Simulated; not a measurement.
# Charge state 0 of B_i (void) in SiO2 (P3_121), part 2 of 2

How does the lattice of SiO2 (P3_121) respond to B_i (void) at charge 0, and which states lie at the filling edge? The model is a cell of 72 host atoms with 1 B put in.

Plane-wave PAW DFT, r2SCAN; relaxation and single points of a defect supercell.

So far. Step 2 (Relaxing the atoms, r2SCAN): Among the atoms that came to bonding distance: O6–B73 1.66 Å (from 2.26); O54–B73 1.63 Å (from 2.26).

## Step 3: Levels and charges at this geometry

Level of this step: plane-wave PAW DFT, r2SCAN; single point of a neutral defect supercell on the structure relaxed with r2SCAN; PAW set soft_1.

Defect states can disperse in a cell of this size, so the energy is taken again at a 2×2×2 shifted mesh, on the relaxed structure. This run also reports how far each state near the gap is spread, and the spin density at the nuclei.

The sampling is now a 2×2×2 shifted mesh.

Input file q0_M1.point/input.yaml:

```yaml
crystal:
  checkpoint: "../q0_M1.relax.run"
  host: checkpoint
basis:
  ecutwfc: 500
  xc_grid: 2
hamiltonian:
  xc: r2scan
  pseudopotentials: { kind: paw, paw: { folder: soft_1 } }
kpoints:
  mp_grid: { grid: [2, 2, 2], shift: [0.5, 0.5, 0.5] }
magnetization:
  spin_polarized: true
  initial_magnetization: 1
  spin_locking: { lock_magnetization: hard }
scf:
  occupations: { method: fermi_dirac, width: 0.01 }
  max_iter: 80
output:
  forces: true
  eigenvalues: true
  charged_corrections:
    epsilon: [2.49, 2.49, 2.52]
    static_epsilon: [4.64, 4.64, 4.86]
    defect_position: [1.0, 0.173454, 0.083333]
  eigenstates: { localisation: true }
  populations: true
  efg: {}
checkpoint:
  read: "../q0_M1.relax.run"
  write: "../q0_M1.point.run"
  compress: false
  write_wavefunctions: false
  write_every: 100000
```

The run is started by

```
> dft run input.yaml --threads 4 --pin off --max-ram 15073MiB --backend cpu --events-out ev --progress --plain --runs-dir out
```

Numbers of over 12 decimals in the logs are rounded to 6 here.

The log of the run:

```text
[...]
crystal.checkpoint: the structure is that of <dir>, a `relax` run, at its step 21: its result, under r2scan at a charge of 0 e; 73 atoms read, 0 with a starting moment; crystal.structure_sha256 for this input is
[...]
Crystal: 73 atoms, lattice volume = 908.797 Å³
Basis set: ecut = 500 eV, 23025 PW (Γ), exchange–correlation on 144×144×160 points (8 copies of the dense FFT grid, shifted against one another)
Bands: 267, of which v1, the nominal top of the filled ones, is band 194 counted from 1 (193 counted from 0)
Symmetry: 1 space group operations
[...]
k-points: 4 of 8 (time reversal used)
[...]
Stability of the state it starts from, as read at its close in the collinear treatment: not read, because the mixer in use, unlike msr1, does not test its closes by its own steps (another_mixer); its run was given moments
Starting moments: Σ|m| = 1 μB on 73 of 73 sites; this step starts from the density that it was given
[...]
SCF iter   5: F=-42872.278845 eV  HF=-42872.278845 eV  |F-HF|=6.02e-9  |Δ(HF+E_count)|=   5.09e-8  Δρ=1.70e-6 (↑1.70e-6 ↓1.70e-6)  dr2=9.07e-8  dr2_τ=8.29e-10  dr2_m=3.91e-10  M=1.000 μB ∫|m|=1.106 μB  ethr=2.58e-11  ⟨swp⟩=9.0  Hψ=8552  notcnv=0
SCF 1 converged in 5 iterations: F = -42872.278845 eV  dr2 = 9.07e-8
[...]
this state was not tested for a lower state beside it, because the mixer in use, unlike msr1, does not test its closes by its own steps (another_mixer; see scf.mixing.algorithm and scf.lower_state_search)
SCF converged after 5 iterations
Magnetization: 1.0000 μB (194.0000 up, 193.0000 down)
Absolute magnetization: 1.1076 μB (∫|ρ↑−ρ↓|, with the PAW one-centre terms)
[...]
Per-site moments (μB) at R_I (Å): [(0.00017244, 0.661557), (0.000345705, 0.658458), (0.00070221, 0.662425), [... 70 left out ...]
Free energy (F): -42872.278845 eV
[...]
Internal energy: -42872.278845 eV  (E = F + TS)
E sigma→0 (E₀):  -42872.278845 eV
Fermi energy:    7.384189 (↑ 7.529371, ↓ 6.731122) eV
[...]
--- Forces (eV/Å), atoms counted from 1 ---
  atom   1  Si    -0.00875613    -0.00099202     0.00011066
  atom   2  Si    -0.00557950    -0.00537913    -0.00261074
  [... 3 atoms left out ...]
  atom   6  O      0.00803973     0.00221752    -0.00563497
  atom   7  O     -0.00067981     0.00225459    -0.00836338
  [... 3 atoms left out ...]
  atom  11  Si     0.00726897    -0.01030790    -0.00532199
  [... 1 atom left out ...]
  atom  13  O     -0.00313396     0.00307392     0.00917558
  [... 25 atoms left out ...]
  atom  39  Si    -0.01271166     0.00202536     0.00269999
  [... 4 atoms left out ...]
  atom  44  O      0.01020408     0.01363957    -0.00608530
  [... 9 atoms left out ...]
  atom  54  O      0.01574270    -0.00705328     0.01823533
  [... 4 atoms left out ...]
  atom  59  O     -0.00574321     0.00604174     0.00545407
  [... 13 atoms left out ...]
  atom  73  B      0.00725108     0.00195929    -0.01439002
  max |Σ_I F_I| component: 1.66e-3 eV/Å
--- PAW observables at the nuclei: V_zz in 10²¹ V/m², potentials from the cell's mean, atoms counted from 1 ---
  atom   1  Si V_zz =    +1.191749   η = 0.5867   by run symmetry: allowed
            electrostatic potential = -1353.931897 V   contact ρ = 12844.994864 e/Å³   contact ρ_s (e/Å³): all electrons -0.034047, valence -0.032420
  [... 8 lines on atoms farther from the defect left out ...]
  atom   6  O  V_zz =   -10.381289   η = 0.2318   by run symmetry: allowed
[...]
atom   7  O  V_zz =    +9.546040   η = 0.0707   by run symmetry: allowed
[...]
atom  11  Si V_zz =    +3.273669   η = 0.4803   by run symmetry: allowed
[...]
atom  13  O  V_zz =    +9.177935   η = 0.3230   by run symmetry: allowed
[...]
atom  39  Si V_zz =    -3.594081   η = 0.3553   by run symmetry: allowed
[...]
atom  44  O  V_zz =    +7.302608   η = 0.4167   by run symmetry: allowed
[...]
atom  54  O  V_zz =    -9.826126   η = 0.3230   by run symmetry: allowed
[...]
atom  59  O  V_zz =    +9.284104   η = 0.3290   by run symmetry: allowed
[...]
atom  73  B  V_zz =    -3.317881   η = 0.4797   by run symmetry: allowed
[...]
--- Band table (eV; the first three rows and the last of 8) ---
[...]
[... further k-points left out ...]
--- Löwdin populations: 73 sites ---
  site symbol       q [e]    m [muB]
     0     Si      2.2184     0.0160
     1     Si      2.2110     0.0033
  [... 3 atoms left out ...]
     5      O      6.6165     0.0252
     6      O      6.7841     0.0172
  [... 3 atoms left out ...]
    10     Si      2.1982    -0.0001
  [... 1 atom left out ...]
    12      O      6.7752     0.0244
  [... 25 atoms left out ...]
    38     Si      2.4535    -0.0113
  [... 4 atoms left out ...]
    43      O      6.7747     0.0031
  [... 9 atoms left out ...]
    53      O      6.6076     0.0076
  [... 4 atoms left out ...]
    58      O      6.7917    -0.0011
  [... 13 atoms left out ...]
    72      B      3.1422     0.8421
  spilling = 0.013540 (of n_electrons = 387.000000)
```

Run time: 3.9 min. Hardware: 4 threads of Arm Neoverse V2, shared host; peak memory 6.2 GiB; 15 min of CPU time.

The column dr2 measures how far the density is from self-consistency, as an energy; F and HF (Harris–Foulkes) agree once it is small.

Under r2SCAN at a 2×2×2 shifted mesh the largest force component on this structure is 0.02 eV/Å.

States next to the filling edge at the first k-point, on the run's own zero (eigenstates.tsv). The participation number counts the atoms that a state is spread over, of 73; bands count from 0.

```csv
spin,band,energy (eV),occupation,participation,largest share on,share
down,187,2.061,1.00,32.5,O22,0.06
down,188,2.103,1.00,27.2,O24,0.08
down,189,2.245,1.00,7.1,O59,0.25
down,190,2.536,1.00,3.2,O60,0.54
down,191,2.779,1.00,3.1,O60,0.53
down,192,4.703,1.00,4.7,B73,0.40
down,193,8.793,0.00,3.9,B73,0.49
down,194,9.444,0.00,45.1,B73,0.08
down,195,9.957,0.00,40.4,B73,0.07
down,196,10.323,0.00,57.7,O62,0.03
down,197,10.360,0.00,44.2,O45,0.05
up,188,2.100,1.00,26.8,O24,0.08
up,189,2.232,1.00,7.3,O59,0.25
up,190,2.534,1.00,3.2,O60,0.54
up,191,2.771,1.00,3.2,O60,0.53
up,192,4.276,1.00,4.8,B73,0.40
up,193,6.007,1.00,2.8,B73,0.59
up,194,9.317,0.00,30.5,B73,0.12
up,195,9.807,0.00,36.5,B73,0.10
up,196,10.294,0.00,56.5,O62,0.03
up,197,10.306,0.00,43.8,B73,0.05
up,198,10.646,0.00,58.8,B73,0.04
```

Under r2SCAN at the first k-point of a 2×2×2 shifted mesh, the highest filled state is spin up, spread over 3 of 73 atoms, and the lowest empty one, 2.79 eV above it, is spin down, spread over 4 of 73 atoms.

Valence electrons by atom (Löwdin), nearest atoms first, with the excess over far atoms of the same element, which can also hold differences between inequivalent host sites (the log counts sites from 0):

```csv
atom,distance from the centre (Å),electrons,excess
B73,0.62,3.142,-
O54,1.94,6.608,-0.184
O6,1.97,6.616,-0.175
Si39,2.23,2.453,0.252
O7,2.42,6.784,-0.007
O59,2.42,6.792,0.000
O13,2.51,6.775,-0.016
Si1,2.55,2.218,0.017
```

The largest moments in the atoms' spheres: B73 0.26, O6 0.03, O43 0.03, O13 0.03, O7 0.02, O54 0.02 μB.

Isotropic hyperfine couplings from the contact spin densities (Fermi contact term with core polarisation, no dipolar part), the largest:

```csv
atom,isotope,distance from the centre (Å),contact spin density (e/Å³),A (MHz)
B73,11B,0.62,1.83,389.3
O7,17O,2.42,0.424,-38.1
O54,17O,1.94,0.333,-29.9
O6,17O,1.97,0.302,-27.1
O13,17O,2.51,0.210,-18.9
Si37,29Si,3.07,0.103,-13.5
Si11,29Si,2.70,0.0897,-11.8
O43,17O,3.09,0.129,-11.6
O59,17O,2.42,-0.116,10.5
O5,17O,2.84,0.0811,-7.3
```

## Step 4: Outcome

```json
{
 "charge": "0",
 "total moment": "1.00 μB, locked in the input",
 "energy gained in the first finished relaxation of this state as set up": "4.54 eV, from the start as set up",
 "largest displacement from the places given at the start": "0.62 Å",
 "neighbours of B73": "O 1.63, O 1.66, Si 2.08, Si 2.58, O 2.63, O 2.63, Si 2.63, O 2.68 Å",
 "highest filled state at the first k-point": "spin up, spread over 3 of 73 atoms",
 "lowest empty state at the first k-point": "2.79 eV above it, spin down, spread over 4 of 73 atoms",
 "largest contact hyperfine coupling": "389 MHz (11B, B73)"
}
```

In words: At charge 0 the cell relaxes by 4.54 eV from its start (a figure that depends in part on that start) in its first finished relaxation; after the last one (r2SCAN) atoms stand up to 0.62 Å from the places given at the start; at the first k-point the highest filled state is spread over 3 of 73 atoms and the lowest empty one lies 2.79 eV above it. The energy fell by 4.537 eV from the randomly displaced start; against the sites as typed, B73 ends farthest off, by 0.62 Å, once the mean shift is taken out. B73 ends 0.62 Å from where it was put, so the defect's name tells the start alone. Limits: r2SCAN makes the gap too small and tends to spread out bound carriers.

[Logs are printed without paths, hosts, clocks, repeated set-up lines and the standing remarks that a program may print on its own settings, such as how far it seeks lower states.]

[Hosts, paths, dates, database ids (printed as entryN), source tags and the programs' standing remarks are cut or masked in the printed files.]

[A defect's name tells the site on which it was built; relaxed atoms can leave that site.]

[For some hosts the program warned that the k-mesh of the response run may be too coarse for force constants and the static dielectric constant; such warnings are not shown here.]
